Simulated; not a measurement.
# Angle-resolved view of monolayer LuBrO, part 2 of 3

Wanted: the bands by layer, the work function or ionisation potential, and valence spectra of monolayer LuBrO.

DFT, r2SCAN, plane-wave PAW, default files, scalar-relativistic (the session's first sound run).

So far, gap on the k-mesh (eV): step 2 (the crystal that the slab is cut from) 4.76.

### Step 4. Bands by layer

The main run: bands along the zone's path, the projected DOS and the planar potential.

The input, input.yaml:

```yaml
crystal:
  lattice:
    - [3.7646, 0.0, 0.0]
    - [0.0, 3.7646, 0.0]
    - [0.0, 0.0, 20.4835656]
  atoms:
    - { symbol: Br, position: [0.0, 0.5, 0.6343055328] }
    - { symbol: Lu, position: [0.5, 0.0, 0.5536862373] }
    - { symbol: O, position: [0.5, 0.5, 0.5] }
    - { symbol: O, position: [0.0, 0.0, 0.5] }
    - { symbol: Lu, position: [0.0, 0.5, 0.4463137627] }
    - { symbol: Br, position: [0.5, 0.0, 0.3656944672] }
kpoints:
  mp_grid: { grid: [8, 8, 1] }
scf:
  occupations: { method: fermi_dirac, width: 0.02 }
  n_extra_bands: 9
hamiltonian:
  xc: r2scan
  pseudopotentials: { kind: paw }
output:
  forces: true
  write_potential: true
  volumetric_format: []
  efg: { contact_densities: true }
  dos:
    projected: true
    de: 0.05
    e_range: [-30, 12]
    method: { smearing: { sigma: 0.12, scheme: gaussian } }
  eigenstates:
    kpoints:
      - [0.5, 0.5, 0.0]
      - [0.475, 0.475, 0.0]
      - [0.45, 0.45, 0.0]
      - [0.425, 0.425, 0.0]
      - [0.4, 0.4, 0.0]
      - [0.375, 0.375, 0.0]
      # [... 40 more points ...]
      - [0.5, 0.42857143, 0.0]
      - [0.5, 0.46428571, 0.0]
    e_range: [-8.0, 6.0]
    unfold:
      supercell_matrix: [[1, 0, 0], [0, 1, 0], [0, 0, 1]]
      layers:
        axis: 3
        edges: [0.170416, 0.447062, 0.447162, 0.552838, 0.552938, 0.829583]
```

Started as:

```console
> dft run input.yaml --threads 4 --pin off --max-ram 12288MiB --backend cpu --events-out ev --progress --plain --runs-dir out
```

Run time: 18 s. Hardware: 4 threads of Intel Xeon Platinum 8375C at 2.90GHz (Ice Lake), shared host; peak memory 1.5 GiB; 64 s of CPU time.

This step gave:

```
free energy                                                         : -36223.9017 eV
Fermi energy                                                        : 1.165 eV
share of occupied states in no projected shell                      : 0.0021 of the occupied states in the window
ionisation potential, upper face                                    : 7.574 eV
upper vacuum level less the lowest empty level (Kohn–Sham affinity) : 2.505 eV
ionisation potential, lower face                                    : 7.574 eV
```

A(k,E), total over k along the path and E. Zero: valence-band maximum.

Values in eV⁻¹, 12 rows by 16 columns, each cell a mean:
```
 4.5  2.8  1.9  2.3  3.4  2.8  2.2  2.5  2.9  2.6  2.9  3.1  2.9  3.2  3.2  4.5
 1.2  1.1  1.5  1.7  1.8  2.0  1.8  1.8  2.0  2.0  2.0  2.1  1.9  1.7  1.3  1.2
 0.8  0.8  0.4  0.2  0.1  0.8  1.7  1.3  0.2  0.1  0.1  0.1  0.1  0.2  0.7  0.8
 0.1  0.1  0.1  0.1  0.1  0.1  0.1  0.1  0.1  0.1  0.1  0.1  0.1  0.1  0.1  0.1
 0.1  0.1  0.1  0.1  0.1  0.1  0.1  0.1  0.1  0.1  0.1  0.1  0.1  0.1  0.1  0.1
 0.1  0.1  0.1  0.1  0.1  0.1  0.1  0.1  0.1  0.1  0.1  0.1  0.1  0.1  0.1  0.1
 0.2  0.2  0.2  0.2  0.3  0.4  0.5  0.4  0.3  0.3  0.3  0.3  0.2  0.2  0.2  0.2
 4.7  4.0  3.1  3.0  3.7  5.1  5.4  5.1  3.8  3.6  3.7  3.7  3.8  3.8  4.1  4.7
 2.7  3.9  5.7  6.3  5.7  4.0  3.5  3.9  5.4  5.7  5.6  5.7  5.3  5.1  4.2  2.7
13.7 13.2 12.1 11.2 11.1 11.1 11.2 11.1 11.0 11.0 11.0 10.7 11.0 11.9 12.8 13.7
 1.2  1.6  2.1  2.5  2.6  2.8  2.6  2.7  2.9  3.0  2.9  3.1  3.1  2.4  1.7  1.2
 1.1  0.8  0.4  0.2  0.2  0.3  0.5  0.4  0.2  0.2  0.2  0.2  0.2  0.3  0.7  1.1
```
Columns: k along the path (Å⁻¹) from 0 to 2.85; rows upwards: E (eV) from -5.16 to 7.63.

A(k,E), top over k along the path and E. Zero: valence-band maximum.

Values in eV⁻¹, 12 rows by 16 columns, each cell a mean:
```
1.42 0.88 0.59 0.74 1.13 0.92 0.71 0.80 0.91 0.79 0.87 0.94 0.96 1.06 1.03 1.42
0.47 0.43 0.53 0.57 0.63 0.68 0.56 0.61 0.76 0.74 0.73 0.72 0.61 0.58 0.48 0.47
0.33 0.30 0.13 0.05 0.04 0.31 0.68 0.53 0.09 0.03 0.03 0.03 0.03 0.08 0.25 0.32
0.02 0.02 0.02 0.02 0.02 0.02 0.03 0.03 0.02 0.02 0.02 0.02 0.02 0.02 0.02 0.02
0.02 0.02 0.02 0.02 0.02 0.02 0.02 0.02 0.02 0.02 0.02 0.02 0.02 0.02 0.02 0.02
0.02 0.02 0.02 0.02 0.03 0.03 0.03 0.03 0.03 0.03 0.03 0.03 0.02 0.02 0.02 0.02
0.05 0.05 0.06 0.06 0.08 0.10 0.14 0.13 0.11 0.10 0.10 0.09 0.06 0.05 0.05 0.05
1.04 0.95 0.84 0.86 1.15 1.80 1.94 1.81 1.29 1.28 1.39 1.45 1.41 1.04 0.97 1.04
0.74 1.12 1.77 2.14 1.98 1.29 1.10 1.24 1.77 1.67 1.48 1.40 1.35 1.55 1.26 0.74
4.08 3.80 3.23 2.80 2.73 2.76 2.78 2.77 2.75 2.81 2.73 2.62 2.84 3.18 3.62 4.07
0.19 0.22 0.28 0.36 0.33 0.31 0.28 0.29 0.34 0.41 0.55 0.67 0.56 0.36 0.24 0.19
0.10 0.09 0.06 0.04 0.04 0.06 0.08 0.07 0.04 0.04 0.04 0.04 0.04 0.05 0.08 0.11
```
Columns: k along the path (Å⁻¹) from 0 to 2.85; rows upwards: E (eV) from -5.16 to 7.63.

A(k,E), middle over k along the path and E. Zero: valence-band maximum.

Values in eV⁻¹, 12 rows by 16 columns, each cell a mean:
```
1.6 1.0 0.7 0.8 1.0 0.7 0.5 0.6 0.9 1.0 1.1 1.2 0.9 1.1 1.2 1.6
0.2 0.3 0.5 0.6 0.6 0.6 0.6 0.6 0.5 0.5 0.6 0.6 0.7 0.5 0.3 0.2
0.1 0.2 0.1 0.1 0.0 0.2 0.3 0.2 0.1 0.0 0.0 0.0 0.0 0.1 0.2 0.1
0.0 0.0 0.0 0.0 0.0 0.0 0.0 0.0 0.0 0.0 0.0 0.0 0.0 0.0 0.0 0.0
0.0 0.0 0.0 0.0 0.0 0.0 0.0 0.0 0.0 0.0 0.0 0.0 0.0 0.0 0.0 0.0
0.0 0.0 0.0 0.0 0.0 0.0 0.0 0.0 0.0 0.0 0.0 0.0 0.0 0.0 0.0 0.0
0.1 0.1 0.1 0.1 0.1 0.1 0.2 0.2 0.1 0.1 0.1 0.1 0.1 0.1 0.1 0.1
2.6 2.1 1.4 1.3 1.4 1.5 1.5 1.5 1.2 1.0 0.9 0.8 1.0 1.7 2.1 2.6
1.2 1.7 2.2 2.0 1.7 1.4 1.3 1.4 1.8 2.3 2.7 2.8 2.6 2.0 1.7 1.2
5.5 5.5 5.6 5.6 5.7 5.6 5.6 5.6 5.4 5.3 5.5 5.5 5.3 5.5 5.5 5.5
0.9 1.1 1.5 1.8 2.0 2.2 2.1 2.1 2.2 2.2 1.8 1.8 2.0 1.6 1.2 0.9
0.9 0.6 0.3 0.2 0.1 0.2 0.3 0.2 0.1 0.1 0.1 0.1 0.1 0.2 0.5 0.9
```
Columns: k along the path (Å⁻¹) from 0 to 2.85; rows upwards: E (eV) from -5.16 to 7.63.

Peaks of A(k,E) at the labelled points: for each region the eleven nearest the zero at most, each over 6 % of that point's highest, and the highest may be left out; weight and spread sum the levels within three half widths or 0.3 eV, so near peaks share levels. Peaks of the spectral function, the first 40 of 83 rows:

| point | weight on | E (eV) | A (1/eV) | weight near the peak | rms spread of levels (eV) |
| --- | --- | --- | --- | --- | --- |
| M | total | -4.18 | 6.522 | 2 | 0 |
| M | total | -2.52 | 13.25 | 8 | 0.146 |
| M | total | -2.16 | 33.64 | 14 | 0.08 |
| M | total | -0.8 | 7.91 | 4 | 0.135 |
| M | total | -0.52 | 12.36 | 6 | 0.145 |
| M | total | 5.58 | 6.4 | 2 | 0 |
| M | total | 7.12 | 7.389 | 4 | 0.149 |
| M | total | 7.44 | 9.645 | 4 | 0.064 |
| M | top | -2.16 | 10.09 | 4.505 | 0.085 |
| M | top | -0.8 | 1.316 | 1.111 | 0.115 |
| M | top | -0.54 | 3.235 | 1.277 | 0.116 |
| M | top | 5.58 | 2.679 | 0.84 | 0 |
| M | top | 7.12 | 2.091 | 1.211 | 0.148 |
| M | top | 7.44 | 3.211 | 1.356 | 0.064 |
| M | top | 7.52 | 3.202 | 1.356 | 0.064 |
| M | middle | -4.18 | 5.543 | 1.724 | 0 |
| M | middle | -2.52 | 6.433 | 2.995 | 0.132 |
| M | middle | -2.16 | 13.36 | 4.95 | 0.066 |
| M | middle | -0.82 | 5.318 | 1.773 | 0.102 |
| M | middle | -0.5 | 6.448 | 1.976 | 0.023 |
| M | middle | 5.58 | 1.04 | 0.319 | 0 |
| M | middle | 7.12 | 3.198 | 1.574 | 0.147 |
| M | middle | 7.44 | 3.219 | 1.288 | 0.064 |
| Γ | total | -4.1 | 3.485 | 1 | 0 |
| Γ | total | -3.42 | 6.859 | 2 | 0 |
| Γ | total | -2.88 | 4.544 | 1 | 0 |
| Γ | total | -2.16 | 31.77 | 12 | 0.063 |
| Γ | total | -1.38 | 4.235 | 1 | 0 |
| Γ | total | -0.84 | 7.377 | 2 | 0 |
| Γ | total | -0.46 | 8.198 | 3 | 0.074 |
| Γ | total | 0 | 7.133 | 2 | 0 |
| Γ | total | 5.08 | 3.987 | 2 | 0.094 |
| Γ | total | 5.24 | 4.005 | 2 | 0.094 |
| Γ | total | 6.4 | 6.465 | 2 | 0.01 |
| Γ | top | -4.1 | 0.593 | 0.171 | 0 |
| Γ | top | -2.16 | 8.457 | 3.195 | 0.062 |
| Γ | top | -1.38 | 1.729 | 0.45 | 0 |
| Γ | top | -0.84 | 2.307 | 0.601 | 0 |
| Γ | top | -0.46 | 3.702 | 1.352 | 0.071 |
| Γ | top | 0 | 1.954 | 0.519 | 0 |

The DOS has structure finer than the step of the table below, so its rows give means over 2 eV, whole bins alone (the curve runs from -27.4 to 7.87 eV). Peaks (eV: height): total -25.2: 25.3, -13.4: 10.9, -2.1: 72.2, -0.5: 15.0; Lu 4f -2.1: 67.3; Br 4p -2.3: 3.93, -1.5: 4.46, -0.9: 5.73, -0.5: 9.33; O 2p -3.0: 4.93, -1.5: 1.66, -0.9: 3.88, -0.4: 4.20; Lu 5d 6.3: 3.44, 6.9: 4.61, 7.3: 4.86, 7.8: 4.86.

* holds the states left over by the projection beside any projected weight of its own. Table of DOS by E, zero at the valence-band maximum; means over each step; 7 of 10 lines; values in states/eV/cell:

| E (eV) | total | Lu 4f | Br 4p | O 2p | Lu 5d | Lu 6s | Lu 6p* |
| --- | --- | --- | --- | --- | --- | --- | --- |
| -26 | 5.73 | 2.1e-4 | 0.00812 | 0.0675 | 0.0399 | 0.0171 | 0 |
| -24 | 0.274 | 0 | 2.2e-4 | 0.00314 | 8.1e-4 | 2.3e-4 | 0 |
| -22 | 0 | 0 | 0 | 0 | 0 | 0 | 0 |
| -20 | 0 | 0 | 0 | 0 | 0 | 0 | 0 |
| -18 | 0.710 | 0.00228 | 3.8e-4 | 7.2e-4 | 0.0646 | 0.0707 | 0.0449 |
| -16 | 1.29 | 0.00459 | 5.9e-4 | 7.8e-4 | 0.173 | 0.0248 | 0.0833 |
| -14 | 2.00 | 6.7e-4 | 0.00324 | 0.00177 | 0.151 | 0.0588 | 0.00443 |
| -12 | 0.00280 | 0 | 0 | 0 | 2.5e-4 | 3.1e-6 | 2.2e-6 |
| -10 | 0 | 0 | 0 | 0 | 0 | 0 | 0 |
| -8 | 0 | 0 | 0 | 0 | 0 | 0 | 0 |
| -6 | 0 | 0 | 0 | 0 | 0 | 0 | 0 |
| -4 | 3.05 | 0.390 | 0.301 | 1.71 | 0.466 | 0.102 | 0.0461 |
| -2 | 18.1 | 13.2 | 2.44 | 1.71 | 0.569 | 0.0983 | 0.0599 |
| 0 | 4.84 | 0.397 | 2.68 | 1.49 | 0.203 | 0.0161 | 0.0426 |
| 2 | 0 | 0 | 0 | 0 | 0 | 0 | 0 |
| 4 | 0.00424 | 0 | 1.9e-5 | 5.3e-5 | 0.00131 | 0.00247 | 1.8e-4 |
| 6 | 3.09 | 0.00136 | 0.0778 | 0.113 | 2.21 | 0.304 | 0.265 |

Simulated valence spectra by photon energy, shown to 13 eV, since a deeper line would dwarf them at some energies; the 100 % can be that line's tail at the edge; this run's widths, added to any smearing of the DOS itself: Gaussian 0.3 eV, Lorentzian 0.1 eV. The intensity by binding energy, zero at the valence-band maximum; values in % of the maximum within 13 eV:

| binding energy (eV) | 21.2 eV | 60 eV | 1486.7 eV | 2150 eV | 8047.8 eV |
| --- | --- | --- | --- | --- | --- |
| -1.0 | 0.895 | 0.380 | 0.140 | 0.149 | 0.252 |
| -0.5 | 2.20 | 0.839 | 0.235 | 0.259 | 0.507 |
| 0.0 | 28.3 | 9.77 | 1.29 | 1.58 | 4.66 |
| 0.5 | 98.5 | 28.4 | 4.61 | 5.76 | 17.8 |
| 1.0 | 71.6 | 25.3 | 5.55 | 6.33 | 14.5 |
| 1.5 | 50.5 | 18.8 | 8.89 | 9.49 | 15.9 |
| 2.0 | 51.4 | 72.0 | 69.0 | 69.2 | 70.7 |
| 2.5 | 43.3 | 49.6 | 39.3 | 39.5 | 41.0 |
| 3.0 | 55.5 | 36.8 | 7.92 | 8.22 | 11.4 |
| 3.5 | 37.0 | 22.7 | 2.42 | 2.64 | 5.17 |
| 4.0 | 24.0 | 14.5 | 1.17 | 1.33 | 3.21 |
| 4.5 | 2.60 | 1.65 | 0.290 | 0.307 | 0.512 |
| 5.0 | 0.682 | 0.463 | 0.160 | 0.165 | 0.229 |
| 5.5 | 0.402 | 0.278 | 0.112 | 0.115 | 0.160 |
| 6.0 | 0.277 | 0.194 | 0.0831 | 0.0858 | 0.124 |
| 6.5 | 0.206 | 0.145 | 0.0647 | 0.0670 | 0.102 |
| 7.0 | 0.160 | 0.114 | 0.0520 | 0.0542 | 0.0877 |
| 7.5 | 0.129 | 0.0932 | 0.0430 | 0.0450 | 0.0789 |
| 8.0 | 0.106 | 0.0784 | 0.0363 | 0.0383 | 0.0738 |
| 8.5 | 0.0895 | 0.0676 | 0.0312 | 0.0334 | 0.0718 |
| 9.0 | 0.0764 | 0.0597 | 0.0274 | 0.0298 | 0.0728 |
| 9.5 | 0.0661 | 0.0540 | 0.0246 | 0.0272 | 0.0770 |
| 10.0 | 0.0578 | 0.0502 | 0.0226 | 0.0257 | 0.0856 |
| 10.5 | 0.0509 | 0.0484 | 0.0215 | 0.0252 | 0.101 |
| 11.0 | 0.0453 | 0.0488 | 0.0214 | 0.0264 | 0.129 |
| 11.5 | - | 0.0532 | 0.0231 | 0.0305 | 0.184 |
| 12.0 | - | 0.0670 | 0.0292 | 0.0421 | 0.314 |
| 12.5 | - | 0.119 | 0.0537 | 0.0858 | 0.767 |

Maxima picked by a test of local sharpness, so broad peaks and shoulders can be missing; peaks within 0.45 eV of a curve's cut are left out. Valence peaks, by row:

| photon energy (eV) | binding energy (eV) | height (% of the maximum within 13 eV) | main shell | its share (%) |
| --- | --- | --- | --- | --- |
| 21.2 | 3.055 | 56.24 | O 2p | 61.7 |
| 21.2 | 2.205 | 58.2 | Br 4p | 55.14 |
| 21.2 | 1.555 | 51.23 | Br 4p | 65.49 |
| 21.2 | 0.5052 | 100 | Br 4p | 67.75 |
| 60 | 25.21 | 64.37 | Lu 5p | 97.22 |
| 60 | 16.91 | 15.3 | O 2s | 89.77 |
| 60 | 13.41 | 6.544 | Br 4s | 81.65 |
| 60 | 2.955 | 37.1 | O 2p | 73.58 |
| 60 | 2.205 | 100 | Lu 4f | 90.71 |
| 60 | 0.9552 | 26.28 | O 2p | 72.98 |
| 60 | 0.4552 | 29.04 | O 2p | 78.5 |
| 1487 | 25.21 | 13.17 | Lu 5p | 99.6 |
| 1487 | 2.205 | 100 | Lu 4f | 98.72 |
| 2150 | 25.21 | 25.15 | Lu 5p | 99.7 |
| 2150 | 13.41 | 5.548 | Br 4s | 94.46 |
| 2150 | 2.205 | 100 | Lu 4f | 98.07 |
| 2150 | 0.9552 | 6.415 | Lu 4f | 59.66 |
| 8048 | 25.21 | 289.1 | Lu 5p | 99.88 |
| 8048 | 16.91 | 9.389 | O 2s | 76.83 |
| 8048 | 13.41 | 56.41 | Br 4s | 97.24 |
| 8048 | 2.205 | 100 | Lu 4f | 91.23 |
| 8048 | 0.5052 | 18.13 | Br 4p | 81.93 |

From the valence-band maximum. Planar mean, electrostatic potential against z:

| z (Å) | planar mean, electrostatic potential (eV) |
| --- | --- |
| 0.0 | 7.57 |
| 0.5 | 7.57 |
| 1.0 | 7.57 |
| 1.5 | 7.57 |
| 2.0 | 7.57 |
| 2.5 | 7.57 |
| 3.0 | 7.57 |
| 3.5 | 7.57 |
| 4.0 | 7.57 |
| 4.5 | 7.57 |
| 5.0 | 7.56 |
| 5.5 | 7.51 |
| 6.0 | 7.22 |
| 6.5 | 5.82 |
| 7.0 | -0.760 |
| 7.5 | -6.01 |
| 8.0 | -3.52 |
| 8.5 | -3.21 |
| 9.0 | -8.60 |
| 9.5 | -6.58 |
| 10.0 | -6.23 |
| 10.5 | -6.19 |
| 11.0 | -6.73 |
| 11.5 | -8.48 |
| 12.0 | -3.01 |
| 12.5 | -3.68 |
| 13.0 | -5.94 |
| 13.5 | -0.486 |
| 14.0 | 5.90 |
| 14.5 | 7.24 |
| 15.0 | 7.51 |
| 15.5 | 7.56 |
| 16.0 | 7.57 |
| 16.5 | 7.57 |
| 17.0 | 7.57 |
| 17.5 | 7.57 |
| 18.0 | 7.57 |
| 18.5 | 7.57 |
| 19.0 | 7.57 |
| 19.5 | 7.57 |
| 20.0 | 7.57 |

The intensity has structure finer than the step of the table below, so its rows give means over 2 eV, whole bins alone (the curve runs from -27.4 to 1.47 eV). Peaks (eV: height): Br K-beta valence -1.0: 100.0; Br K-beta valence, E along x -1.2: 97.5; Br K-beta valence, E along y -1.2: 97.5; Br K-beta valence, E along z -0.7: 110; Br L3-N1 -13.4: 99.9.

Shapes are the site's partial DOS without matrix elements, which overweights lines from ligand s bands. Table of intensity by emission energy less the core level's binding energy, zero at the valence-band maximum; means over each step; 7 of 9 lines; values in % of the unpolarised maximum:

| emission energy less the core level's binding energy (eV) | Br K-beta valence | Br K-beta valence, E along x | Br K-beta valence, E along y | Br K-beta valence, E along z | Br L3-N1 | O K | O K, E along x |
| --- | --- | --- | --- | --- | --- | --- | --- |
| -26 | 0.507 | 0.523 | 0.523 | 0.476 | 0.291 | 1.59 | 1.80 |
| -24 | 0.525 | 0.536 | 0.536 | 0.501 | 0.366 | 0.584 | 0.595 |
| -22 | 0.536 | 0.539 | 0.539 | 0.529 | 0.529 | 0.0315 | 0.0325 |
| -20 | 0.637 | 0.639 | 0.639 | 0.634 | 0.906 | 0.0288 | 0.0294 |
| -18 | 0.804 | 0.805 | 0.805 | 0.803 | 1.94 | 0.0564 | 0.0666 |
| -16 | 1.04 | 1.05 | 1.05 | 1.03 | 6.87 | 0.0655 | 0.0751 |
| -14 | 1.42 | 1.44 | 1.44 | 1.38 | 62.4 | 0.104 | 0.0842 |
| -12 | 1.96 | 1.99 | 1.99 | 1.90 | 28.0 | 0.0922 | 0.0900 |
| -10 | 2.94 | 2.99 | 2.99 | 2.85 | 3.62 | 0.138 | 0.139 |
| -8 | 5.07 | 5.18 | 5.18 | 4.84 | 1.39 | 0.271 | 0.276 |
| -6 | 11.0 | 11.3 | 11.3 | 10.3 | 0.851 | 1.00 | 1.07 |
| -4 | 33.1 | 35.2 | 35.2 | 28.9 | 1.40 | 50.5 | 52.7 |
| -2 | 82.3 | 85.6 | 85.6 | 75.9 | 1.41 | 56.8 | 53.7 |
| 0 | 75.1 | 68.9 | 68.9 | 87.4 | 0.655 | 42.6 | 43.3 |

Window up to 7.9 eV. Shell moments, by row:

| element | shell | occupied states an atom | centre of occupied part (eV) | rms width of occupied part (eV) | centre up to the window's top (eV) | rms width up to the window's top (eV) |
| --- | --- | --- | --- | --- | --- | --- |
| Br | 4s | 1.822 | -13.14 | 1.784 | -11.77 | 5.35 |
| Br | 4p | 5.431 | -1.322 | 1.358 | -0.8787 | 2.319 |
| Lu | 6s | 0.388 | -8.903 | 7.399 | -0.01967 | 9.068 |
| Lu | 5p | 5.77 | -25.33 | 0.2352 | -25.33 | 0.2352 |
| Lu | 6p* | 0.2813 | -9.018 | 7.438 | 2.827 | 8.11 |
| Lu | 5d | 1.668 | -6.033 | 6.459 | 3.218 | 6.78 |
| Lu | 4f | 13.99 | -2.177 | 0.5439 | -2.176 | 0.5576 |
| O | 2s | 1.654 | -17.11 | 2.935 | -15.92 | 5.957 |
| O | 2p | 4.988 | -2.465 | 3.04 | -2.058 | 3.537 |

Table of broadened DOS, unweighted empty DOS by E, zero at the valence-band maximum; read off at these points:

| E (eV) | broadened DOS, unweighted empty DOS (states/eV/cell) |
| --- | --- |
| 4.0 | 0 |
| 4.5 | 0.00322 |
| 5.0 | 0.168 |
| 5.5 | 2.06 |
| 6.0 | 3.43 |
| 6.5 | 4.10 |
| 7.0 | 5.63 |

The spectra weight each projected shell by its atomic cross section (Dirac–Hartree–Slater) and angular factor, for unpolarised light with the analyser at 54.7° from the beam. Broadening, on top of any smearing of the DOS itself: a Gaussian of 0.3 eV and a Lorentzian of 0.1 eV plus 0 times the binding energy (full widths), Fermi edge at 20 K. Each atom is damped by exp[−depth/(λ cos θ)], θ = 0° from the normal, λ from the universal curve. Curves are cut 10 eV under the photon energy, above any shell that the free atom's threshold puts out of reach, or at the lower edge of the window: 11.2 eV at 21.2 eV, 27.5 eV at 60 eV, 27.5 eV at 1486.7 eV, 27.5 eV at 2150 eV and 27.5 eV at 8047.8 eV. A star in tables and legends marks shells that hold the states left over by the projection (0.2 % of the filled ones), a stand-in for orbitals that the files don't project on. Dipole terms alone, which is rough above 3 keV; no background, satellites or final-state effects.

Share of each shell in the spectrum's area (%), by photon energy:

| shell | 21.2 eV | 60 eV | 1486.7 eV | 2150 eV | 8047.8 eV |
| --- | --- | --- | --- | --- | --- |
| Br 4s | 0.0 | 1.6 | 2.1 | 3.2 | 9.5 |
| Br 4p | 48.5 | 2.9 | 4.3 | 5.6 | 7.1 |
| Lu 5p | 0.0 | 22.3 | 11.1 | 18.5 | 60.8 |
| Lu 5d | 11.4 | 3.2 | 1.1 | 1.6 | 2.0 |
| Lu 4f | 3.5 | 30.8 | 79.7 | 69.2 | 18.3 |
| O 2s | 0.0 | 5.2 | 1.4 | 1.6 | 1.6 |
| O 2p | 36.5 | 34.1 | 0.3 | 0.2 | 0.1 |

Cross sections used, in Mb an electron:

| shell | 21.2 eV | 60 eV | 1486.7 eV | 2150 eV | 8047.8 eV |
| --- | --- | --- | --- | --- | --- |
| Br 4s | - | 0.093 | 0.0013 | 6.3e-4 | 3.9e-5 |
| Br 4p | 3.2 | 0.057 | 8.7e-4 | 3.7e-4 | 9.9e-6 |
| Lu 5p | - | 0.49 | 0.0022 | 0.0012 | 8.0e-5 |
| Lu 5d | 3.4 | 0.24 | 7.5e-4 | 3.4e-4 | 8.9e-6 |
| Lu 4f | 0.092 | 0.28 | 0.0063 | 0.0018 | 9.9e-6 |
| O 2s | - | 0.41 | 9.4e-4 | 3.5e-4 | 7.3e-6 |
| O 2p | 2.7 | 0.89 | 6.3e-5 | 1.6e-5 | 9.4e-8 |

Regions along c: top from 11.3 to 17.0 Å, middle from 9.2 to 11.3 Å. The top region's edge passes close to a layer, so the weights are only a guide.

States with weight above 0.08 nearest the zero at M of the zone, within the window kept, -4.2 to 7.7 eV (levels that the program groups as degenerate share a row):

| E (eV) | weight, total | weight, top | weight, middle |
| --- | --- | --- | --- |
| -2.31 | 2.00 | 0.82 | 0.36 |
| -2.31 | 2.00 | 0.78 | 0.44 |
| -2.19 | 2.00 | 0.50 | 1.01 |
| -2.15 | 2.00 | 0.55 | 0.91 |
| -2.15 | 2.00 | 0.61 | 0.77 |
| -2.13 | 2.00 | 0.61 | 0.77 |
| -2.09 | 2.00 | 0.64 | 0.71 |
| -0.81 | 2.00 | 0.27 | 1.47 |
| -0.54 | 2.00 | 0.85 | 0.31 |
| -0.48 | 2.00 | 0.17 | 1.67 |

States with weight above 0.08 nearest the zero at Γ of the zone, within the window kept, -4.2 to 7.7 eV (levels that the program groups as degenerate share a row):

| E (eV) | weight, total | weight, top | weight, middle |
| --- | --- | --- | --- |
| -2.15 | 2.00 | 0.56 | 0.87 |
| -2.15 | 1.00 | 0.25 | 0.49 |
| -2.12 | 2.00 | 0.53 | 0.92 |
| -2.12 | 1.00 | 0.26 | 0.48 |
| -2.02 | 1.00 | 0.25 | 0.50 |
| -1.37 | 1.00 | 0.45 | 0.10 |
| -0.84 | 2.00 | 0.60 | 0.80 |
| -0.47 | 2.00 | 0.98 | 0.05 |
| -0.31 | 1.00 | 0.38 | 0.25 |
| 0.00 | 2.00 | 0.52 | 0.96 |

States with weight above 0.08 nearest the zero at X of the zone, within the window kept, -4.2 to 7.7 eV (levels that the program groups as degenerate share a row):

| E (eV) | weight, total | weight, top | weight, middle |
| --- | --- | --- | --- |
| -2.41 | 2.00 | 0.59 | 0.82 |
| -2.20 | 2.00 | 0.54 | 0.91 |
| -2.19 | 2.00 | 0.53 | 0.94 |
| -2.15 | 2.00 | 0.54 | 0.92 |
| -2.15 | 2.00 | 0.55 | 0.89 |
| -1.88 | 2.00 | 0.46 | 1.07 |
| -1.81 | 2.00 | 0.55 | 0.90 |
| -1.05 | 2.00 | 0.37 | 1.25 |
| -0.74 | 2.00 | 0.79 | 0.41 |
| -0.18 | 2.00 | 0.93 | 0.15 |

The largest force component on a free atom is 0.032 eV/Å, a little over the usual target of 0.03 eV/Å.

[end of part 2 of 3]

[Logs are printed without paths, hosts, clocks, repeated set-up lines and the standing remarks that a program may print on its own settings, such as how far it seeks lower states.]

[Hosts, paths, dates, database ids (printed as entryN), source tags and the programs' standing remarks are cut or masked in the printed files.]

[Maps of the electrostatic potential energy from the program leave out the sawtooth potential of an applied field or a dipole correction, so their vacuum need not be flat; work functions include it.]
